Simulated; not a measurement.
# Be5Pt (F-43m): the gap up the ladder of methods

Wanted: a ladder of band gaps for Be5Pt (F-43m), from density functionals to G0W0.

Program: an electronic-structure code. Level of theory: density functionals, hybrids and G0W0, plane waves, PAW. Results are calculated unless marked as measured.

**The experiments to reproduce.**

- Gap 30 meV: upper bound on transport gap from Arrhenius analysis of resistivity; Arrhenius fit of electrical resistivity in diamond anvil cell; bulk crystal (arc-melted polycrystal, slightly Be-rich with Be inclusions) (“Remarkable low-energy properties of the pseudogapped semimetal Be5Pt”, 2020, arxiv:2005.08327).

## (1) The structure

Symmetry: F-43m, No. 216, cubic system. Conventional cell: a = 5.963 Å, b = 5.963 Å, c = 5.963 Å, α = 90.00°, β = 90.00°, γ = 90.00°. Be has 12 Be at 2.47 Å and 4 Pt at 2.58 Å nearest. Nearest to Be lie 9 Be at 2.10 to 2.47 Å and 3 Pt at 2.47 Å. Nearest to Pt lie 16 Be at 2.47 to 2.58 Å. Farther neighbours are not listed.

The cell and positions are those that the Materials Project relaxed with its own functionals (PBE, PBE+U or r2SCAN), kept fixed. Spin-orbit coupling is left out unless a step names it.

The logs state that the PAW files were generated under PBE.

## (2) LDA on the 6×6×6 mesh

Levels along a band path and on the mesh show where this functional puts the band edges.

This step: DFT, LDA, plane waves, PAW; PAW set soft_1.

Input file input.yaml:

```yaml
crystal:
  lattice:
    - [0.0, 2.98130207, 2.98130207]
    - [2.98130207, 0.0, 2.98130207]
    - [2.98130207, 2.98130207, 0.0]
  atoms:
    - { symbol: Be, position: [0.25, 0.25, 0.25] }
    - { symbol: Be, position: [0.62426262, 0.62426262, 0.12721213] }
    - { symbol: Be, position: [0.62426262, 0.12721213, 0.62426262] }
    - { symbol: Be, position: [0.12721213, 0.62426262, 0.62426262] }
    - { symbol: Be, position: [0.62426262, 0.62426262, 0.62426262] }
    - { symbol: Pt, position: [0.0, 0.0, 0.0] }
kpoints:
  mp_grid: { grid: [6, 6, 6] }
  band_path:
    path:
      - [[0.0, 0.0, 0.0], [-0.5, -0.5, 0.0], [-0.375, -0.375, 0.25]]
      - [[-0.375, 0.0, 0.375], [0.0, 0.0, 0.0], [0.0, 0.0, 0.5], [-0.5, -0.25, 0.25], [-0.5, -0.5, 0.0]]
    npoints: 10
hamiltonian:
  xc: lda
  pseudopotentials: { kind: paw, paw: { folder: soft_1 }, xc_functional: pbe }
scf:
  occupations: { method: fermi_dirac, width: 0.02 }
  n_extra_bands: 6
output:
  eigenvalues: true
  write_density: true
  write_potential: true
  elf: true
  volumetric_format: npy
```

On the command line:

```console
$ dft run input.yaml --threads 4 --pin off --max-ram 138240MiB --backend cuda --events-out ev --progress --plain --runs-dir out --devices 1 --max-vram 26GiB
```

Numbers of over 12 decimals in the logs are rounded to 6 here.

The log of the run:

```text
scf.n_extra_bands = 6 over 14 filled bands (N_el = 28.0): the run solves 20 bands
GPUs: using 1 of 1 available (devices: 1).
Engine: dft, x86_64-unknown-linux-gnu
Pseudopotentials: kind: paw
Pseudopotential: Be, paw, valence charge 2, recommended cutoff 420 eV (normal), soft_1/Be.paw
Pseudopotential: Pt, paw, valence charge 18, recommended cutoff 420 eV (normal), soft_1/Pt.paw
Functional definition: SPW92
  exchange = slater_x
  correlation = pw_c
device memory: the entry about to start is reckoned to put 0.8 GiB on a device that reports 73.3 GiB free (of which the cap on the GPU budget leaves the run 26.0 GiB)
GPU FFT provider: cuFFT
GPU libraries: cuBLAS 13.8.2, cuFFT 12.4.0, cuSOLVER 12.3.4
Crystal: 6 atoms, lattice volume = 52.997 Å³
Basis set: ecut = 420 eV, 1037 PW (Γ)
Bands: 20, of which v1, the nominal top of the filled ones, is band 14 counted from 1 (13 counted from 0)
Symmetry: 24 space group operations
Space group: F-43m (ITA 216), of the structure as read, at distance tolerance 3.8e-5 Å
k-points: 16 of 216 (time reversal used)
Non-local potential: Be, projectors of the file, l = 0: 2, l = 1: 2, l = 2: 1
Non-local potential: Pt, projectors of the file, l = 0: 3, l = 1: 2, l = 2: 2, l = 3: 1
PAW form: soft (Blöchl's): semilocal exchange-correlation on the pseudo side does not see the compensation charge
PAW frozen core: Be, regenerated for the run's functional, and the local potential with it (the file was generated under x = pbe(κ = 0.804, μ = 0.219515), c = pbe(β = 0.066725))
PAW frozen core: Pt, regenerated for the run's functional, and the local potential with it (the file was generated under x = pbe(κ = 0.804, μ = 0.219515), c = pbe(β = 0.066725))
PAW one-centre angular grid: Be, 110 points (default); XC on 64 Gauss nodes
PAW one-centre angular grid: Pt, 590 points (default); XC on 64 Gauss nodes
Initial density: superposition of atomic densities (chi_scale 0.1, normalization cell, long waves kept (reshape's long-wave potential 0.00 eV rms))
Initial wavefunctions: pseudopotential atomic-orbital guess
GPU buffer pool allocated for 27000 grid points (all kernels)
GPU transforms: local potential and band sums: pruned to the plane-wave sphere, on 30×30×30
Functional: x = slater, c = lda
SCF iter   1: F=—  HF=-12697.505772 eV  |F-HF|=—  |Δ(HF+E_count)|=         —  Δρ=1.98e-1  dr2=3.91e1  ethr=3.10e-3  ⟨swp⟩=5.8  Hψ=1638  notcnv=0
preconditioner: auto → none  [insulator: Δε(μ)=1.271 eV  Ē_g=9.076 eV  σ=0.020 eV  W_gap=1.00  n_scr=14 (ndim 8)  ℏωp=22.8 eV  f_vac=0.000  D(μ)=0.00/eV (n_scr^D=0)  ε∞_Penn≈7.3]
SCF iter   2: F=—  HF=-12690.925595 eV  |F-HF|=—  |Δ(HF+E_count)|=    6.58e0  Δρ=5.63e-2  dr2=2.91e0  ethr=3.10e-3  ⟨swp⟩=3.0  Hψ=783  notcnv=0  defer=32
SCF iter   3: F=—  HF=-12690.343206 eV  |F-HF|=—  |Δ(HF+E_count)|=   5.82e-1  Δρ=1.08e-2  dr2=7.78e-2  ethr=3.10e-3  ⟨swp⟩=3.1  Hψ=617  notcnv=0  defer=16
SCF iter   4: F=—  HF=-12690.322885 eV  |F-HF|=—  |Δ(HF+E_count)|=   2.03e-2  Δρ=7.58e-4  dr2=3.09e-4  ethr=2.78e-4  ⟨swp⟩=2.7  Hψ=672  notcnv=0  defer=16
SCF iter   5: F=—  HF=-12690.322848 eV  |F-HF|=—  |Δ(HF+E_count)|=   3.78e-5  Δρ=2.91e-4  dr2=3.07e-5  ethr=1.10e-6  ⟨swp⟩=2.1  Hψ=485  notcnv=0  defer=16
SCF iter   6: F=—  HF=-12690.322835 eV  |F-HF|=—  |Δ(HF+E_count)|=   1.23e-5  Δρ=5.63e-5  dr2=3.24e-6  ethr=1.10e-7  ⟨swp⟩=2.0  Hψ=459  notcnv=0  defer=16
SCF iter   7: F=—  HF=-12690.322834 eV  |F-HF|=—  |Δ(HF+E_count)|=   8.65e-7  Δρ=1.21e-5  dr2=1.41e-7  ethr=1.16e-8  ⟨swp⟩=2.2  Hψ=428  notcnv=0  defer=16
SCF iter   8: F=-12690.322834 eV  HF=-12690.322834 eV  |F-HF|=4.40e-9  |Δ(HF+E_count)|=   3.70e-8  Δρ=2.31e-6  dr2=5.21e-9  ethr=3.57e-10  ⟨swp⟩=7.1  Hψ=982  notcnv=0
SCF 1 converged in 8 iterations: F = -12690.322834 eV  dr2 = 5.21e-9
[...]
device memory: the entry about to start is reckoned to put 1.2 GiB on a device that reports 72.4 GiB free (of which the cap on the GPU budget leaves the run 26.0 GiB)
NSCF: frozen V_eff on 62 k-points, pencils in batches of 32, up to order 88
SCF converged after 8 iterations
Free energy (F): -12690.322834 eV
Harris-Foulkes:  -12690.322834 eV  (|F-HF|=4.40e-9)
Internal energy: -12690.322802 eV  (E = F + TS)
E sigma→0 (E₀):  -12690.322818 eV
Entropy (-TS):   -0.000032 eV (-0.005 meV/atom)
Fermi energy:    12.725607 eV
--- Per-component energies (eV) ---
  E_band       = -268.657385
  E_kinetic    = 703.493947
  E_local      = -2466.539015  (includes V_loc(G=0)·N_el)
  E_nonlocal   = 228.431588
  E_hartree    = 987.901885
  E_xc         = -334.699756
  E_vxc        = -378.371585  (∫ρ·V_xc dr)
  E_paw        = -9478.881470  (= ΣΔE_a)
  E_vpaw       = -331.480919  (= ΣTr[D̂ρ^β])
  E_aug_tail   = 0.001103  (compensation charges beyond the density's cutoff)
  E_ewald      = -2330.646427
  E_core_change = 0.615344  (= ΣΔE_core)
  E_smearing   = -0.000032  (= −TS)
  E_closure    = -0.000000  (closes the sum)
  Σ components = -12690.322834   (vs F -12690.322834, Δ=0.00e0)
--- Band table (eV; the first three rows and the last of 16) ---
  k-point 0: bands = [... 10 lower, 8.6704, 12.3769, 12.3769, 12.3769, 15.2678, 15.9028, 15.9028, 15.9028, ... 2 higher]
  k-point 1: bands = [... 10 lower, 8.6655, 11.0277, 12.1856, 12.1856, 15.3437, 15.3437, 15.5212, 16.8569, ... 2 higher]
  k-point 2: bands = [... 10 lower, 8.2008, 9.8430, 11.4150, 11.4150, 15.0856, 15.0856, 15.7683, 17.7580, ... 2 higher]
  k-point 15: bands = [... 10 lower, 8.4114, 8.4828, 9.4268, 11.5994, 12.8734, 16.7444, 16.8297, 18.9643, ... 2 higher]
```

The job ended after 3.3 s (1 × NVIDIA H100 80GB HBM3 (shared by 3 runs) with 4 threads of AMD EPYC 7R13 (Zen 3), shared host; peak memory 0.89 GiB; 2.5 s of CPU time).

This step gave:

| Quantity | Value |
| --- | --- |
| filled bands | 14 |
| gap | 0.1729 eV |
| valence top at | k = (-0.150, 0.000, 0.150) |
| conduction bottom at | X |
| least direct gap | 0.7741 eV |

Over mesh and path the gap is 0.173 eV, from k = (-0.150, 0.000, 0.150) to k = (-0.500, -0.500, 0.000). The least direct gap found is 0.774 eV, at k = (-0.500, -0.250, 0.250).

## (3) LDA+SOC on the 6×6×6 mesh

This run has two-component orbitals with spin-orbit coupling.

This step: DFT, LDA with spin-orbit coupling, plane waves, PAW; PAW set soft_1.

input.yaml, the sections that differ from step 2:

```yaml
kpoints:
  mp_grid: { grid: [6, 6, 6] }
  band_path:
    path:
      - [0.0, 0.0, 0.0]
      - [-0.5, -0.5, 0.0]
      - [-0.375, -0.375, 0.25]
      - [-0.375, 0.0, 0.375]
      - [0.0, 0.0, 0.5]
      - [-0.5, -0.25, 0.25]
      - [-0.15, 0.0, 0.15]
    npoints: 1
hamiltonian:
  xc: lda
  pseudopotentials: { kind: paw_fr, paw: { folder: soft_1 }, xc_functional: pbe }
scf:
  occupations: { method: fermi_dirac, width: 0.02 }
  n_extra_bands: 12
magnetization:
  noncollinear: true
  spin_orbit: true
# crystal, output: as in step 2
```

The log of the run:

```text
[...]
GPUs: using 1 of 1 available (devices: 1).
[...]
non-collinear run that drives no moment, with spin-orbit: no starting moment large enough to seed its density (crystal.atoms[].spin), no starting occupations that ask for one, no magnetisation constraint and no magnetic field, so the semilocal B_xc is pinned to zero
[...]
GPU FFT provider: cuFFT
GPU libraries: cuBLAS 13.8.2, cuFFT 12.4.0, cuSOLVER 12.3.4
Crystal: 6 atoms, lattice volume = 52.997 Å³
Basis set: ecut = 420 eV, 1037 PW (Γ)
Bands: 40, of which v1, the nominal top of the filled ones, is band 28 counted from 1 (27 counted from 0)
Symmetry: 24 space group operations + 24 with time reversal
[...]
k-points: 16 of 216 (time reversal used)
Projection manifold: j_resolved (fully-relativistic pseudo-atomic orbitals)
[...]
GPU buffer pool allocated for 27000 grid points (all kernels)
[...]
site 2: m = (+0.0000, +0.0000, +0.0000) μB, |m| = 0.0000 μB  (R = 0.86 Å)
  site 3: m = (+0.0000, +0.0000, +0.0000) μB, |m| = 0.0000 μB  (R = 0.86 Å)
  site 4: m = (+0.0000, +0.0000, +0.0000) μB, |m| = 0.0000 μB  (R = 0.86 Å)
  site 5: m = (+0.0000, +0.0000, +0.0000) μB, |m| = 0.0000 μB  (R = 1.02 Å)
Free energy (F): -12723.634462 eV
[...]
Internal energy: -12723.634406 eV  (E = F + TS)
E sigma→0 (E₀):  -12723.634434 eV
Entropy (-TS):   -0.000057 eV (-0.009 meV/atom)
Fermi energy:    12.721990 eV
[...]
--- Band table (eV; the first three rows and the last of 16) ---
  k-point 0: bands = [... 24 lower, 12.4618, 12.4618, 12.4618, 12.4618, 15.2783, 15.2783, 15.6816, 15.6816, ... 8 higher]
  k-point 1: bands = [... 24 lower, 12.0588, 12.0588, 12.2499, 12.3535, 15.2482, 15.2916, 15.2916, 15.5397, ... 8 higher]
  k-point 2: bands = [... 24 lower, 11.2181, 11.2181, 11.5082, 11.6681, 14.9106, 15.0722, 15.1982, 15.1982, ... 8 higher]
  k-point 15: bands = [... 24 lower, 9.5318, 9.5996, 11.5861, 11.6524, 12.8335, 12.9893, 16.6337, 16.7573, ... 8 higher]
[key lines of the parts left out:]
SCF converged after 9 iterations
Magnetization: |M| = 0.0000 μB,  M = (+0.0000, +0.0000, +0.0000) μB
```

The job ended after 5.7 s (1 × NVIDIA H100 80GB HBM3 (shared by 3 runs) with 4 threads; peak memory 0.91 GiB).

This step gave:

```
gap                  : 0.09068 eV
valence top at       : k = (-0.150, 0.000, 0.150)
conduction bottom at : W
least direct gap     : 0.6750 eV
```

Over mesh and listed points the gap is 0.091 eV, from k = (-0.150, 0.000, 0.150) to k = (-0.500, -0.250, 0.250). The least direct gap found is 0.675 eV, at k = (-0.500, -0.250, 0.250). A gap this narrow can be one between bands that have crossed; their order was not checked. It is no wider than five times the smearing of 0.02 eV. LDA+SOC against LDA: 0.091 − 0.173 = −0.082 eV. Mesh, set of files and cutoff are the same, but the conduction bottom lies at another k point, so this need not be the shift of one pair of states. The spin-orbit run sees mesh and listed points alone, so its gap is an upper bound: the coupling can move an edge off these points, the more so as this crystal has no centre of inversion, and the change over the zone, its sign included where it is small, is not known. The order of the bands was not checked, so with a gap cut this far they may have crossed.

## (4) HSE06 on the 4×4×4 mesh

HSE06 mixes in a quarter of exact exchange at short range.

This step: DFT, HSE06, plane waves, PAW; PAW set soft_1.

Edit input.yaml of step 3 so:

```diff
@@ -13,3 +13,3 @@
 kpoints:
-  mp_grid: { grid: [6, 6, 6] }
+  mp_grid: { grid: [4, 4, 4] }
   band_path:
@@ -25,10 +25,7 @@
 hamiltonian:
-  xc: lda
-  pseudopotentials: { kind: paw_fr, paw: { folder: soft_1 }, xc_functional: pbe }
+  xc: hse06
+  pseudopotentials: { kind: paw, paw: { folder: soft_1 } }
 scf:
-  occupations: { method: fermi_dirac, width: 0.02 }
-  n_extra_bands: 12
-magnetization:
-  noncollinear: true
-  spin_orbit: true
+  occupations: { method: fixed }
+  n_extra_bands: 6
 output:
```

The log of the run:

```text
[...]
GPUs: using 1 of 1 available (devices: 1).
[...]
davidson cushion auto → on  (no smearing: the cushion is to keep the highest requested band from converging to the state above it; pin scf.eigensolver.cushion to override)
[...]
GPU FFT provider: cuFFT
GPU libraries: cuBLAS 13.8.2, cuFFT 12.4.0, cuSOLVER 12.3.4
Crystal: 6 atoms, lattice volume = 52.997 Å³
Basis set: ecut = 420 eV, 1037 PW (Γ)
[...]
Fermi energy:    12.383988 eV
[...]
--- Band table (eV; the first three rows and the last of 8) ---
  k-point 0: bands = [... 10 lower, 8.1639, 12.3840, 12.3840, 12.3840, 15.7749, 16.4203, 16.4203, 16.4203, ... 2 higher]
  k-point 1: bands = [... 10 lower, 7.9800, 9.9397, 11.7920, 11.7920, 15.6120, 15.6120, 16.1483, 18.2458, ... 2 higher]
  k-point 2: bands = [... 10 lower, 7.3664, 9.2650, 10.6636, 10.6636, 15.6185, 15.6185, 16.6444, 18.7463, ... 2 higher]
  k-point 7: bands = [... 10 lower, 7.7905, 7.9075, 8.9733, 12.0499, 13.1673, 16.7757, 17.3171, 19.8650, ... 2 higher]
[key lines of the parts left out:]
Free energy (F): -12994.218919 eV
```

The job ended after 9.7 s (1 × NVIDIA H100 80GB HBM3 (shared by 3 runs) with 4 threads; peak memory 1.1 GiB; 16 s of CPU time).

This step gave:

```yaml
gap: 0.3746 eV
valence_top_at: k = (-0.150, 0.000, 0.150)
conduction_bottom_at: X
least_direct_gap: 1.117 eV
exact_exchange_fraction: 0.25
```

Over mesh and listed points the gap is 0.375 eV, from k = (-0.150, 0.000, 0.150) to k = (-0.500, -0.500, 0.000). The least direct gap found is 1.117 eV, at k = (-0.500, -0.250, 0.250). On the 4×4×4 mesh alone the same run gives 0.702 eV, so that mesh misses an edge of HSE06: 0.702 − 0.375 = +0.327 eV. HSE06 against LDA: 0.375 − 0.173 = +0.202 eV. The runs also differ in mesh (6×6×6 and 4×4×4) and occupations, so how much of this comes from the functional alone is not known. The program's warnings for this run: metallic iterate.

## (5) HSE06+SOC on the 4×4×4 mesh

This step: DFT, HSE06 with spin-orbit coupling, plane waves, PAW; PAW set soft_1.

Edit input.yaml of step 4 so:

```diff
@@ -26,11 +26,10 @@
   xc: hse06
-  pseudopotentials: { kind: paw, paw: { folder: soft_1 } }
+  pseudopotentials: { kind: paw_fr, paw: { folder: soft_1 } }
 scf:
-  occupations: { method: fixed }
-  n_extra_bands: 6
+  occupations: { method: fermi_dirac, width: 0.02 }
+  n_extra_bands: 12
+magnetization:
+  noncollinear: true
+  spin_orbit: true
 output:
   eigenvalues: true
-  write_density: true
-  write_potential: true
-  elf: true
-  volumetric_format: npy
```

The log of the run:

```text
[...]
GPUs: using 1 of 1 available (devices: 1).
[...]
GPU FFT provider: cuFFT
GPU libraries: cuBLAS 13.8.2, cuFFT 12.4.0, cuSOLVER 12.3.4
Crystal: 6 atoms, lattice volume = 52.997 Å³
Basis set: ecut = 420 eV, 1037 PW (Γ)
Bands: 40, of which v1, the nominal top of the filled ones, is band 28 counted from 1 (27 counted from 0)
Symmetry: 24 space group operations + 24 with time reversal
[...]
--- Band table (eV; the first three rows and the last of 8) ---
  k-point 0: bands = [... 24 lower, 12.4794, 12.4794, 12.4794, 12.4794, 15.7818, 15.7818, 16.2241, 16.2241, ... 8 higher]
  k-point 1: bands = [... 24 lower, 11.6077, 11.6077, 11.8766, 12.0253, 15.4440, 15.6661, 15.6661, 15.7215, ... 8 higher]
  k-point 2: bands = [... 24 lower, 10.4161, 10.4161, 10.8605, 10.8605, 15.4396, 15.4396, 15.8321, 15.8321, ... 8 higher]
  k-point 7: bands = [... 24 lower, 9.1285, 9.1548, 12.0234, 12.0744, 13.0903, 13.3148, 16.7173, 16.8033, ... 8 higher]
[key lines of the parts left out:]
Magnetization: |M| = 0.0000 μB,  M = (+0.0000, +0.0000, +0.0000) μB
Free energy (F): -13006.035569 eV
Fermi energy:    12.780273 eV
```

Elapsed: 21 s, on 1 × NVIDIA H100 80GB HBM3 (shared by 3 runs) with 4 threads; peak memory 1.5 GiB.

Numbers from this step:

```yaml
gap: 0.3617 eV
valence_top_at: k = (-0.150, 0.000, 0.150)
conduction_bottom_at: W
least_direct_gap: 1.016 eV
exact_exchange_fraction: 0.25
```

Over mesh and listed points the gap is 0.362 eV, from k = (-0.150, 0.000, 0.150) to k = (-0.500, -0.250, 0.250). The least direct gap found is 1.016 eV, at k = (-0.500, -0.250, 0.250). HSE06+SOC against HSE06: 0.362 − 0.375 = −0.013 eV. Mesh, set of files and cutoff are the same, but the conduction bottom lies at another k point, so this need not be the shift of one pair of states. The spin-orbit run sees mesh and listed points alone, so its gap is an upper bound: the coupling can move an edge off these points, the more so as this crystal has no centre of inversion, and the change over the zone, its sign included where it is small, is not known.

## (6) G0W0@LDA, 6×6×6 mesh, 891 empty bands, screening to 380 eV, hard PAW files

G0W0 replaces the xc potential by a self-energy built once from the orbitals of the start. Levels are corrected in the window of bands that the input names, at points of the mesh.

This step: G0W0 on LDA, plane waves, PAW.

Input file input.yaml:

```yaml
crystal:
  lattice:
    - [0.0, 2.98130207, 2.98130207]
    - [2.98130207, 0.0, 2.98130207]
    - [2.98130207, 2.98130207, 0.0]
  atoms:
    - { symbol: Be, position: [0.25, 0.25, 0.25] }
    - { symbol: Be, position: [0.62426262, 0.62426262, 0.12721213] }
    - { symbol: Be, position: [0.62426262, 0.12721213, 0.62426262] }
    - { symbol: Be, position: [0.12721213, 0.62426262, 0.62426262] }
    - { symbol: Be, position: [0.62426262, 0.62426262, 0.62426262] }
    - { symbol: Pt, position: [0.0, 0.0, 0.0] }
kpoints:
  mp_grid: { grid: [6, 6, 6] }
hamiltonian:
  xc: lda
  pseudopotentials: { kind: paw, source: dft }
scf:
  occupations: { method: fixed }
gw:
  n_empty_bands: 891
  ecut_chi: 380
  qp_bands: [v2, c2]
  qp_kpoints: band_edges
  screening: { model: contour_deformation }
```

The log of the run:

```text
GPUs: using 1 of 1 available (devices: 1).
[...]
GPU FFT provider: cuFFT
GPU libraries: cuBLAS 13.8.2, cuFFT 12.4.0, cuSOLVER 12.3.4
Crystal: 6 atoms, lattice volume = 52.997 Å³
Basis set: ecut = 960 eV, 3527 PW (Γ)
Bands: 25, of which v1, the nominal top of the filled ones, is band 19 counted from 1 (18 counted from 0)
Symmetry: 24 space group operations
[...]
k-points: 16 of 216 (time reversal used)
[...]
1    21     15.9767   -11.7010    -3.9672   -15.6824  0.7694    15.9908    15.9908  root
[...]
15    18     10.0582   -23.9538     2.8901   -20.6804  0.7303     9.6716     9.6750  root
    15    19     12.2301   -15.2251     0.5630   -14.3467  0.7707    11.9133    11.9147  root
    15    20     13.5057   -14.6821    -2.8720   -17.5107  0.7670    13.4623    13.4623  root
    15    21     17.3768    -9.3252    -5.0685   -14.4765  0.7622    17.4598    17.4596  root
[key lines of the parts left out:]
SCF converged after 10 iterations
Free energy (F): -14262.333650 eV
Fermi energy:    13.216261 eV
```

Wall time 2.1 min (1 × NVIDIA H100 80GB HBM3 (shared by 3 runs) with 4 threads); peak memory 4.9 GiB; 4.2 min of CPU time.

This step gave:

| Quantity | Value |
| --- | --- |
| bands summed | 910 |
| RPA ε∞ on this mesh (eigenvalues) | 23.24, 23.24, 23.24 |
| plane waves in the screening matrix | 893 |
| G0W0 gap over the corrected points | 0.5053 eV |
| k of the valence top | 0, 0.1667, -0.1667 |
| k of the conduction bottom | 0, -0.5, -0.5 |
| starting gap on the mesh | 0.2801 eV |
| Z at the valence top | 0.7859 |
| Z at the conduction bottom | 0.7602 |
| least direct G0W0 gap over the corrected points | 1.548 eV |

Over 11 of 16 irreducible mesh points the G0W0 gap is 0.505 eV, from k = (0.000, 0.167, -0.167) to k = (0.000, -0.500, -0.500). The LDA gap of this run on the mesh is 0.280 eV. The two states that bound the G0W0 gap lie that far apart at the start, so the correction of the gap is 0.505 − 0.280 = +0.225 eV. The program's warnings for this run: metallic iterate.

(Continued in part 2 of 2.)

[Paths, hosts, dates, memory and timing lines, banners, echoed tables and standing remarks are left out of the program output.]

[Logs are printed without paths, hosts, clocks, repeated set-up lines and the standing remarks that a program may print on its own settings, such as how far it seeks lower states.]

[Runs of the session that timed out or met a known fault of the program may be left out.]

[Cells called generated may have been cut or substituted from an entry of the Crystallography Open Database or the Materials Project.]

[Hosts, paths, dates, database ids (printed as entryN), source tags and the programs' standing remarks are cut or masked in the printed files.]

[Where an RPA ε∞ is given, it is that of the G0W0 mesh and is not shown converged in it. Names of k-points follow the symmetry that the program found, which can be lower than the space group named. Band edges on a path are those of the sampled points; other points can move an edge, and change direct to indirect where valleys lie close.]

[Hybrid gaps are those of their k-mesh and are not shown converged in it.]
